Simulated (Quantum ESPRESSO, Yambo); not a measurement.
# ZrS2 (P-3m1): Bethe-Salpeter spectra with Yambo, part 3 of 4

Aim: the absorption spectrum of ZrS2 (P-3m1) with electron-hole interaction, and what each part of the kernel does.

Quantum ESPRESSO 7.5 and Yambo 5.3.0; PBE and many-body steps on it, plane waves. Known limits of the many-body steps: not at the basis limit; no spin-orbit coupling; bindings not settled in the k mesh.

So far. Step 8 (Triplet (no exchange term)): The lowest triplet lies at 2.568 eV; without spin-orbit coupling triplets are dark, so no spectrum is read. Step 9 (Empty states on the mesh, 9×9×6 mesh, 28 bands): On this mesh the gap is 1.050 eV.

**11. k mesh (9×9×6)**

This step: Bethe-Salpeter equation on PBE with a scissors shift, plane waves, norm-conserving pseudopotentials.

bse6.in reads:

```
optics
bss
bse
em1s
dipoles
rim_cut
RandQpts= 1000000
RandGvec= 1 RL
Chimod= "HARTREE"
BSKmod= "SEX"
BSEmod= "resonant"
BSSmod= "d"
BSENGexx= 20 Ry
BSENGBlk= 4 Ry
% BSEQptR
 1 | 1 |
%
% BSEBands
 10 | 14 |
%
% BEnRange
 0 | 5 | eV
%
% BDmRange
 0.1 | 0.1 | eV
%
BEnSteps= 101
% BLongDir
 1 | 0 | 0 |
%
% BndsRnXs
 5 | 28 |
%
NGsBlkXs= 4 Ry
% LongDrXs
 1 | 1 | 1 |
%
% KfnQP_E
 1.254 | 1.0 | 1.0 |
%
WRbsWF
FFTGvecs= 30 Ry
```

Run with:

```console
OMP_NUM_THREADS=1 mpirun -n 4 yambo -F bse6.in -J bse6 -C bse6 > bse6.log
```

Log:

```text
 Yambo, version 5.3.0

 [02] CORE Variables Setup
 =========================

  [... cell, symmetries and grids as in the set-up ...]

  [02.05] Energies & Occupations
  ==============================

  [X] === General ===
  [X] Electronic Temperature                        :  0.000000  0.000000 [eV K]
  [X] Bosonic    Temperature                        :  0.000000  0.000000 [eV K]
  [X] Finite Temperature mode                       : no
  [X] El. density                                   :  0.33666E+24 [cm-3]
  [X] Fermi Level                                   :  6.489110 [eV]

  [X] === Gaps and Widths ===
  [X] Conduction Band Min                           :  1.050305 [eV]
  [X] Valence Band Max                              :  0.000000 [eV]
  [X] Filled Bands                                  :  12
  [X] Empty Bands                                   :  13  28
  [X] Direct Gap                                    :  1.627830 [eV]
  [X] Direct Gap localized at k                     :  1
  [X] Indirect Gap                                  :  1.050305 [eV]
  [X] Indirect Gap between kpts                     :   5  20
  [X] Last valence band width                       :  1.750250 [eV]
  [X] 1st conduction band width                     :  1.234458 [eV]

 [03] Transferred momenta grid and indexing
 ==========================================

 [BZ sampling] Q-grid is User defined and/or read from the database

 IBZ Q-points                                      :   62
 BZ  Q-points                                      :   486

 K/Q-points units:
 rlu = crystal or reduced units; cc = cartesian coordinates; iku = interal k-units

 Q [ 1]         [rlu]:  0.000000  0.000000  0.000000
 Q [ 2]         [rlu]:  0.000000  0.000000  0.166667
[...]
Global Gauge                                     : length
  X matrix size                                    :   73
  X band range                                     :   5  28
  X e/h energy range                               : -1.000000 -1.000000 [eV]
  X Time ordering                                  : T
  X Hxc Kernel                                     : HARTREE
  X Drude frequency                                :  0.000000  0.000000
  X poles                                          :  100.0000 [o/o]
  RL vectors in the sum                            :  1327
  [r,Vnl] included                                 : yes
  Field direction                                  :  0.577350E-5  0.577350E-5  0.577350E-5
  BZ energy Double Grid                            : no
  BZ energy DbGd points                            : 0
  BZ Q point size factor                           : -1.000000
  X Optical Averaged directions                    : none

 [08] Bethe Salpeter Equation driver
 ===================================

  [08.01] Bethe Salpeter Equation @q1
  ===================================

   [08.01.01] Transition pre-analysis @q1
   ======================================

   [08.01.02] Transition Groups build-up @q1
   =========================================

   [BSK] Transition groups (total):  124
   [BSK] Size (resonant):  2916
   [BSK]         (total):  2916
   [BSK] N. of matrices :  1

   [08.01.03] Loading Dipoles @q1
   ==============================

   [08.01.04] Independent Particles properties @q1
   ===============================================

   ==========================================================

   [BSE] Exchange components :   713
   [BSE] Correlation components :    73   451

    [08.01.05.01] Screened interaction header I/O
    =============================================

    [08.01.05.02] Main kernel loop
    ==============================

    [08.01.05.03] Wave-Function Phases
    ==================================

    [BSE] WF phases found       :  87.47312 [o/o]

   [08.01.06] BSE solver(s) @q1
   ============================

   [08.01.07] Diago Solver @q1
   ===========================

 [11] Game Over & Game summary
```

Hardware: 4 MPI ranks of Arm Neoverse V1, shared host.

This step gave:

```
transitions in the window                                      : 2916
direct gap of the transition levels                            : 2.882 eV
lowest state                                                   : 2.672 eV
first strong exciton (over a fiftieth of the strongest listed) : 2.678 eV
binding of the lowest state below the direct gap               : 0.2102 eV
Coulomb term of one mesh cell                                  : 0.1478 eV
```

The binding is 1.4 times the screened Coulomb term of one mesh cell (0.15 eV), so it is not shown settled.

The lowest state lies at 2.672 eV, 0.210 eV under the direct gap.

Field along x; broadening 0.1 eV; transition window only. Limits: finite bands, cutoff and mesh; no spin-orbit coupling; exciton not shown settled in the k mesh. ε₂ against photon energy; read off at these points:

```csv
photon energy (eV),BSE,no electron-hole interaction
0.00,0.0774,0.0578
0.20,0.0883,0.0647
0.40,0.102,0.0730
0.60,0.119,0.0831
0.80,0.141,0.0955
1.00,0.169,0.111
1.20,0.208,0.131
1.40,0.262,0.157
1.60,0.342,0.192
1.80,0.470,0.241
2.00,0.692,0.314
2.20,1.15,0.432
2.40,2.45,0.646
2.60,9.61,1.14
2.70,16.4,1.71
2.80,12.0,3.05
3.00,25.7,7.96
3.05,32.7,6.84
3.20,19.2,8.52
3.40,11.0,19.7
3.60,5.04,20.8
3.80,3.89,12.0
4.00,4.69,5.54
4.20,3.53,7.92
4.40,2.60,7.89
4.60,2.37,5.03
4.80,3.99,2.54
5.00,5.39,2.78
```

The window of bands is narrower than in the first exciton run, so this row is not like for like with it.

The program warns that the window of bands cuts a degenerate level, which breaks the symmetry of states and spectrum.

**12. Triplet (no exchange term)**

bse7.in, as its differences from bse6.in of step 11:

```diff
@@ -12,3 +12,3 @@
 BSSmod= "d"
-BSENGexx= 20 Ry
+BSENGexx= 1 RL
 BSENGBlk= 4 Ry
```

Run with:

```console
OMP_NUM_THREADS=1 mpirun -n 4 yambo -F bse7.in -J bse7,bse6_W -C bse7 > bse7.log
```

Log:

```text
 Yambo, version 5.3.0

 [02] CORE Variables Setup
 =========================

  [... cell, symmetries and grids as in the set-up ...]

  [02.05] Energies & Occupations
  ==============================

  [X] === General ===
  [X] Electronic Temperature                        :  0.000000  0.000000 [eV K]
  [X] Bosonic    Temperature                        :  0.000000  0.000000 [eV K]
  [X] Finite Temperature mode                       : no
  [X] El. density                                   :  0.33666E+24 [cm-3]
[...]
[06] Dipoles
 ============

  [06.01] Setup: observables and procedures
  =========================================

  [WARNING] [r,Vnl^pseudo] included in position and velocity dipoles.

  [WARNING] In case H contains other non local terms, these are neglected

 [07] Static Dielectric Matrix
 =============================

    [08.01.05.02] Main kernel loop
    ==============================

    [08.01.05.03] Wave-Function Phases
    ==================================

    [BSE] WF phases found       :  87.47312 [o/o]

   [08.01.06] BSE solver(s) @q1
   ============================

   [08.01.07] Diago Solver @q1
   ===========================

 [11] Game Over & Game summary
```

The lowest triplet lies at 2.652 eV; without spin-orbit coupling triplets are dark, so no spectrum is read.

The program warns that the window of bands cuts a degenerate level, which breaks the symmetry of states and spectrum.

**13. Empty states on the mesh, 12×12×6 mesh, 28 bands**

This step: Quantum ESPRESSO 7.5; DFT, PBE, plane waves, norm-conserving pseudopotentials.

pw.in reads:

```
&control
  calculation = 'nscf'
  prefix = 'x'
  outdir = 'o'
  pseudo_dir = 'pseudo'
/
&system
  ibrav = 0
  nat = 3
  ntyp = 2
  ecutwfc = 58.0
  nbnd = 28
  force_symmorphic = .true.
/
&electrons
  conv_thr = 1e-9
  electron_maxstep = 80
  diago_full_acc = .true.
  diago_thr_init = 5e-6
/
ATOMIC_SPECIES
  Zr 91.224 Zr.upf
  S 32.06 S.upf
CELL_PARAMETERS angstrom
  3.6913825498 0.0000000000 0.0000000000
  -1.8456912749 3.1968310632 0.0000000000
  0.0000000000 0.0000000000 6.0410770100
ATOMIC_POSITIONS crystal
  Zr 0.0000000000 0.0000000000 0.0000000000
  S 0.6666666667 0.3333333333 0.7620900300
  S 0.3333333333 0.6666666667 0.2379099700
K_POINTS automatic
  12 12 6 0 0 0
```

Run with:

```console
OMP_NUM_THREADS=1 mpirun -n 4 pw.x -nk 4 -in pw.in > pw.out
```

Log:

```text
[banner, memory and clock lines left out]
Program PWSCF v.7.5 starts

     Atomic positions and unit cell read from directory:
     o/x.save/

     Message from routine setup:
     using ibrav=0 with symmetry is DISCOURAGED, use correct ibrav instead

     G-vector sticks info

     bravais-lattice index     =            0
     lattice parameter (alat)  =       6.9757  a.u.
     unit-cell volume          =     481.0827 (a.u.)^3
     number of atoms/cell      =            3
     number of atomic types    =            2
     number of electrons       =        24.00
[...]
3        S      tau(   3) = (  -0.0000000   0.5773503   0.3893480  )

     number of k points=   100

     Number of k-points >= 100: set verbosity='high' to print them.

     Dense  grid:    28651 G-vectors     FFT dimensions: (  36,  36,  60)

     The potential is recalculated from file :
     o/x.save/charge-density

     Starting wfcs are   18 randomized atomic wfcs +   10 random wfcs

     Band Structure Calculation

     End of band structure calculation

     Number of k-points >= 100: set verbosity='high' to print the bands.

     highest occupied, lowest unoccupied level (ev):     6.4798    7.5104

     XML data file, pseudopotentials, collected wavefunctions
```

Run time: 16 s. Hardware: 4 MPI ranks; peak memory 0.24 GiB; 65 s of CPU time.

This step gave:

```
gap                                                           : 1.031 eV
k of the valence top                                          : 0, 0.0833, 0
k of the conduction bottom                                    : 0, -0.5, -0.5
least direct gap                                              : 1.628 eV
k points computed                                             : 100
lowest point of the top converged band, above the valence top : 13.65 eV
```

On this mesh the gap is 1.031 eV.

**14. Conversion and set-up**

This step: Yambo 5.3.0; conversion and set-up on PBE, plane waves, norm-conserving pseudopotentials.

Run with:

```console
(cd o/x.save; p2y > p2y.log; mv SAVE ../..); yambo > setup.log
```

Log:

```text
 Yambo, version 5.3.0

 [02] CORE Variables Setup
 =========================

  [02.01] Unit cells
  ==================

  Cell kind             :  HCP
  Atoms in the cell     :  Zr  S
  number of Zr atoms    :  1
  number of S  atoms    :  2

  List of atomic masses
  Mass of Zr    :  91.22400
  Mass of S     :  32.06000

  List of atomic coordinates    : [cc]
  Zr1       :  0.000000  0.000000  0.000000  order 1
  S1       :  3.487851  2.013712  8.700005  order 2
  S2       : -0.34879E-09   4.0274       2.7160      order 3

[...]
BZ  Q-points                                      :   864

 K/Q-points units:
 rlu = crystal or reduced units; cc = cartesian coordinates; iku = interal k-units

 Q [  1]        [rlu]:  0.000000  0.000000  0.000000
 Q [  2]        [rlu]:  0.000000  0.000000  0.166667
 Q [  3]        [rlu]:  0.000000  0.000000  0.333333
[...]
[... 38 further rows ...]
 Q [ 49]        [rlu]:  0.166667  0.166667  0.000000
 Q [ 50]        [rlu]:  0.166667  0.166667  0.166667

 Remaining 50 points informations can be written running with -fatlog

  [03.01] X indexes
  =================

   [03.01.01] Sigma indexes
   ========================

 [06] Game Over & Game summary
```

**15. k mesh (12×12×6)**

This step: Bethe-Salpeter equation on PBE with a scissors shift, plane waves, norm-conserving pseudopotentials.

bse9.in, as its differences from bse7.in of step 12:

```diff
@@ -12,3 +12,3 @@
 BSSmod= "d"
-BSENGexx= 1 RL
+BSENGexx= 20 Ry
 BSENGBlk= 4 Ry
@@ -18,3 +18,3 @@
 % BSEBands
- 10 | 14 |
+ 11 | 14 |
 %
```

Run with:

```console
OMP_NUM_THREADS=1 mpirun -n 4 yambo -F bse9.in -J bse9 -C bse9 > bse9.log
```

Log:

```text
 Yambo, version 5.3.0

 [02] CORE Variables Setup
 =========================

  [... cell, symmetries and grids as in the set-up ...]

  [02.05] Energies & Occupations
  ==============================

  [X] === General ===
  [X] Electronic Temperature                        :  0.000000  0.000000 [eV K]
  [X] Bosonic    Temperature                        :  0.000000  0.000000 [eV K]
  [X] Finite Temperature mode                       : no
  [X] El. density                                   :  0.33666E+24 [cm-3]
[...]
[08.01.04] Independent Particles properties @q1
   ===============================================

   ==========================================================

   [BSE] Exchange components :   713
   [BSE] Correlation components :    73   451

    [08.01.05.01] Screened interaction header I/O
    =============================================

    [08.01.05.02] Main kernel loop
    ==============================

    [08.01.05.03] Wave-Function Phases
    ==================================

    [BSE] WF phases found       :  90.37500 [o/o]

   [08.01.06] BSE solver(s) @q1
   ============================

   [08.01.07] Diago Solver @q1
   ===========================

 [11] Game Over & Game summary
```

Numbers from this step:

* transitions in the window: 3456
* direct gap of the transition levels: 2.882 eV
* lowest state: 2.713 eV
* first strong exciton (over a fiftieth of the strongest listed): 2.713 eV
* binding of the lowest state below the direct gap: 0.1689 eV
* Coulomb term of one mesh cell: 0.1248 eV

The binding is 1.4 times the screened Coulomb term of one mesh cell (0.12 eV), so it is not shown settled.

The lowest state lies at 2.713 eV, 0.169 eV under the direct gap.

The window of bands is narrower than in the first exciton run, so this row is not like for like with it.

The program warns that the window of bands cuts a degenerate level, which breaks the symmetry of states and spectrum.

**16. Triplet (no exchange term)**

bse10.in, as its differences from bse9.in of step 15:

```diff
@@ -12,3 +12,3 @@
 BSSmod= "d"
-BSENGexx= 20 Ry
+BSENGexx= 1 RL
 BSENGBlk= 4 Ry
```

Run with:

```console
OMP_NUM_THREADS=1 mpirun -n 4 yambo -F bse10.in -J bse10,bse9_W -C bse10 > bse10.log
```

Log:

```text
 Yambo, version 5.3.0

 [02] CORE Variables Setup
 =========================

  [... cell, symmetries and grids as in the set-up ...]

  [02.05] Energies & Occupations
  ==============================

  [X] === General ===
  [X] Electronic Temperature                        :  0.000000  0.000000 [eV K]
  [X] Bosonic    Temperature                        :  0.000000  0.000000 [eV K]
  [X] Finite Temperature mode                       : no
  [X] El. density                                   :  0.33666E+24 [cm-3]
[...]
[06] Dipoles
 ============

  [06.01] Setup: observables and procedures
  =========================================

  [WARNING] [r,Vnl^pseudo] included in position and velocity dipoles.

  [WARNING] In case H contains other non local terms, these are neglected

 [07] Static Dielectric Matrix
 =============================

    [08.01.05.02] Main kernel loop
    ==============================

    [08.01.05.03] Wave-Function Phases
    ==================================

    [BSE] WF phases found       :  90.37500 [o/o]

   [08.01.06] BSE solver(s) @q1
   ============================

   [08.01.07] Diago Solver @q1
   ===========================

 [11] Game Over & Game summary
```

The lowest triplet lies at 2.693 eV; without spin-orbit coupling triplets are dark, so no spectrum is read.

The program warns that the window of bands cuts a degenerate level, which breaks the symmetry of states and spectrum.

**17. Empty states on the mesh, 12×12×8 mesh, 28 bands**

This step: Quantum ESPRESSO 7.5; DFT, PBE, plane waves, norm-conserving pseudopotentials.

pw.in: that of step 13 with these lines changed.

```diff
@@ -32,2 +32,2 @@
 K_POINTS automatic
-  12 12 6 0 0 0
+  12 12 8 0 0 0
```

Run with:

```console
OMP_NUM_THREADS=1 mpirun -n 4 pw.x -nk 4 -in pw.in > pw.out
```

Log:

```text
[banner, memory and clock lines left out]
Program PWSCF v.7.5 starts

     Atomic positions and unit cell read from directory:
     o/x.save/

     Message from routine setup:
     using ibrav=0 with symmetry is DISCOURAGED, use correct ibrav instead

     G-vector sticks info

     bravais-lattice index     =            0
     lattice parameter (alat)  =       6.9757  a.u.
     unit-cell volume          =     481.0827 (a.u.)^3
     number of atoms/cell      =            3
     number of atomic types    =            2
     number of electrons       =        24.00
[...]
3        S      tau(   3) = (  -0.0000000   0.5773503   0.3893480  )

     number of k points=   131

     Number of k-points >= 100: set verbosity='high' to print them.

     Dense  grid:    28651 G-vectors     FFT dimensions: (  36,  36,  60)

     The potential is recalculated from file :
     o/x.save/charge-density

     Starting wfcs are   18 randomized atomic wfcs +   10 random wfcs

     Band Structure Calculation

     End of band structure calculation

     Number of k-points >= 100: set verbosity='high' to print the bands.

     highest occupied, lowest unoccupied level (ev):     6.4798    7.5104

     XML data file, pseudopotentials, collected wavefunctions
```

It took 22 s on 4 MPI ranks; peak memory 0.23 GiB; 87 s of CPU time.

Numbers from this step:

```yaml
gap: 1.031 eV
k_of_the_valence_top: 0, 0.0833, 0
k_of_the_conduction_bottom: 0, -0.5, -0.5
least_direct_gap: 1.628 eV
k_points_computed: 131
lowest_point_of_the_top_converged_band_above_the_valence_top: 13.65 eV
```

On this mesh the gap is 1.031 eV.

**18. Conversion and set-up**

This step: Yambo 5.3.0; conversion and set-up on PBE, plane waves, norm-conserving pseudopotentials.

Run with:

```console
(cd o/x.save; p2y > p2y.log; mv SAVE ../..); yambo > setup.log
```

Log:

```text
 Yambo, version 5.3.0

 [02] CORE Variables Setup
 =========================

  [02.01] Unit cells
  ==================

  Cell kind             :  HCP
  Atoms in the cell     :  Zr  S
  number of Zr atoms    :  1
  number of S  atoms    :  2

  List of atomic masses
  Mass of Zr    :  91.22400
  Mass of S     :  32.06000

  List of atomic coordinates    : [cc]
  Zr1       :  0.000000  0.000000  0.000000  order 1
  S1       :  3.487851  2.013712  8.700005  order 2
  S2       : -0.34879E-09   4.0274       2.7160      order 3

[...]
BZ  Q-points                                      :  1152

 K/Q-points units:
 rlu = crystal or reduced units; cc = cartesian coordinates; iku = interal k-units

 Q [  1]        [rlu]:  0.000000  0.000000  0.000000
 Q [  2]        [rlu]:  0.000000  0.000000  0.125000
 Q [  3]        [rlu]:  0.000000  0.000000  0.250000
[...]
[... 38 further rows ...]
 Q [ 49]        [rlu]:  0.083333  0.250000  0.375000
 Q [ 50]        [rlu]:  0.083333  0.250000 -0.500000

 Remaining 81 points informations can be written running with -fatlog

  [03.01] X indexes
  =================

   [03.01.01] Sigma indexes
   ========================

 [06] Game Over & Game summary
```

[end of part 3 of 4]

[Paths, hosts, dates, memory and timing lines, banners, echoed tables and standing remarks are left out of the program output.]

[Logs are printed without paths, hosts, clocks, repeated set-up lines and the standing remarks that a program may print on its own settings, such as how far it seeks lower states.]

[Runs of the session that timed out or met a known fault of the program may be left out.]

[Hosts, paths, dates, database ids (printed as entryN), source tags and the programs' standing remarks are cut or masked in the printed files.]
